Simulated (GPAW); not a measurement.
# Calculated records

### CdTe (F-43m): one start, several treatments of the self-energy

Symmetry: F-43m, No. 216, cubic system. The conventional cell has a = 6.410 Å, b = 6.410 Å, c = 6.410 Å, α = 90.00°, β = 90.00°, γ = 90.00°. Nearest to Cd lie 4 Te at 2.78 Å. Nearest to Te lie 4 Cd at 2.78 Å. Farther neighbours and most contacts between anions are not listed.

| Quantity | Value |
| --- | --- |
| method | DFT, LDA, plane waves, PAW (and 1 further level or step) |
| program | GPAW 26.7.0 |
| settings of one run | cutoff 450 eV, GPAW PAW setups 1.2.1 data release, 4×4×4 k-mesh, nbands 159 |
| cost | 4 runs, 2.3 min in all on 4 MPI ranks of Arm Neoverse V2, shared host (the runs of this entry) |
| notes | The database entry behind the starting cell differs from later determinations by our own check (an axis about 1.1 % short against later determinations). The cell and positions come from the Crystallography Open Database and are kept as given unless a step says otherwise. Limits: no spin-orbit coupling. Bands and cutoff are finite, so the gap is not at the basis limit. The miss can reach some tenths of an eV and take either sign; the mesh is an error of its own. The 4×4×4 mesh is coarse for this cell, which bears on the long-range parts of exchange and screening. |
| G0W0, Godby-Needs plasmon pole | 1.538 eV |
| G0W0, full frequency, Hilbert transform | 1.492 eV |
| G0W0, multipole | 1.555 eV |
| known limits | not at the basis limit; no spin-orbit coupling; coarse k mesh |

G0W0, full frequency, Hilbert transform: −0.046 eV against G0W0, Godby-Needs plasmon pole. G0W0, multipole: +0.017 eV against G0W0, Godby-Needs plasmon pole.

[Runs of the session that timed out or met a known fault of the program may be left out.]

[Hosts, paths, dates, database ids (printed as entryN), source tags and the programs' standing remarks are cut or masked in the printed files.]
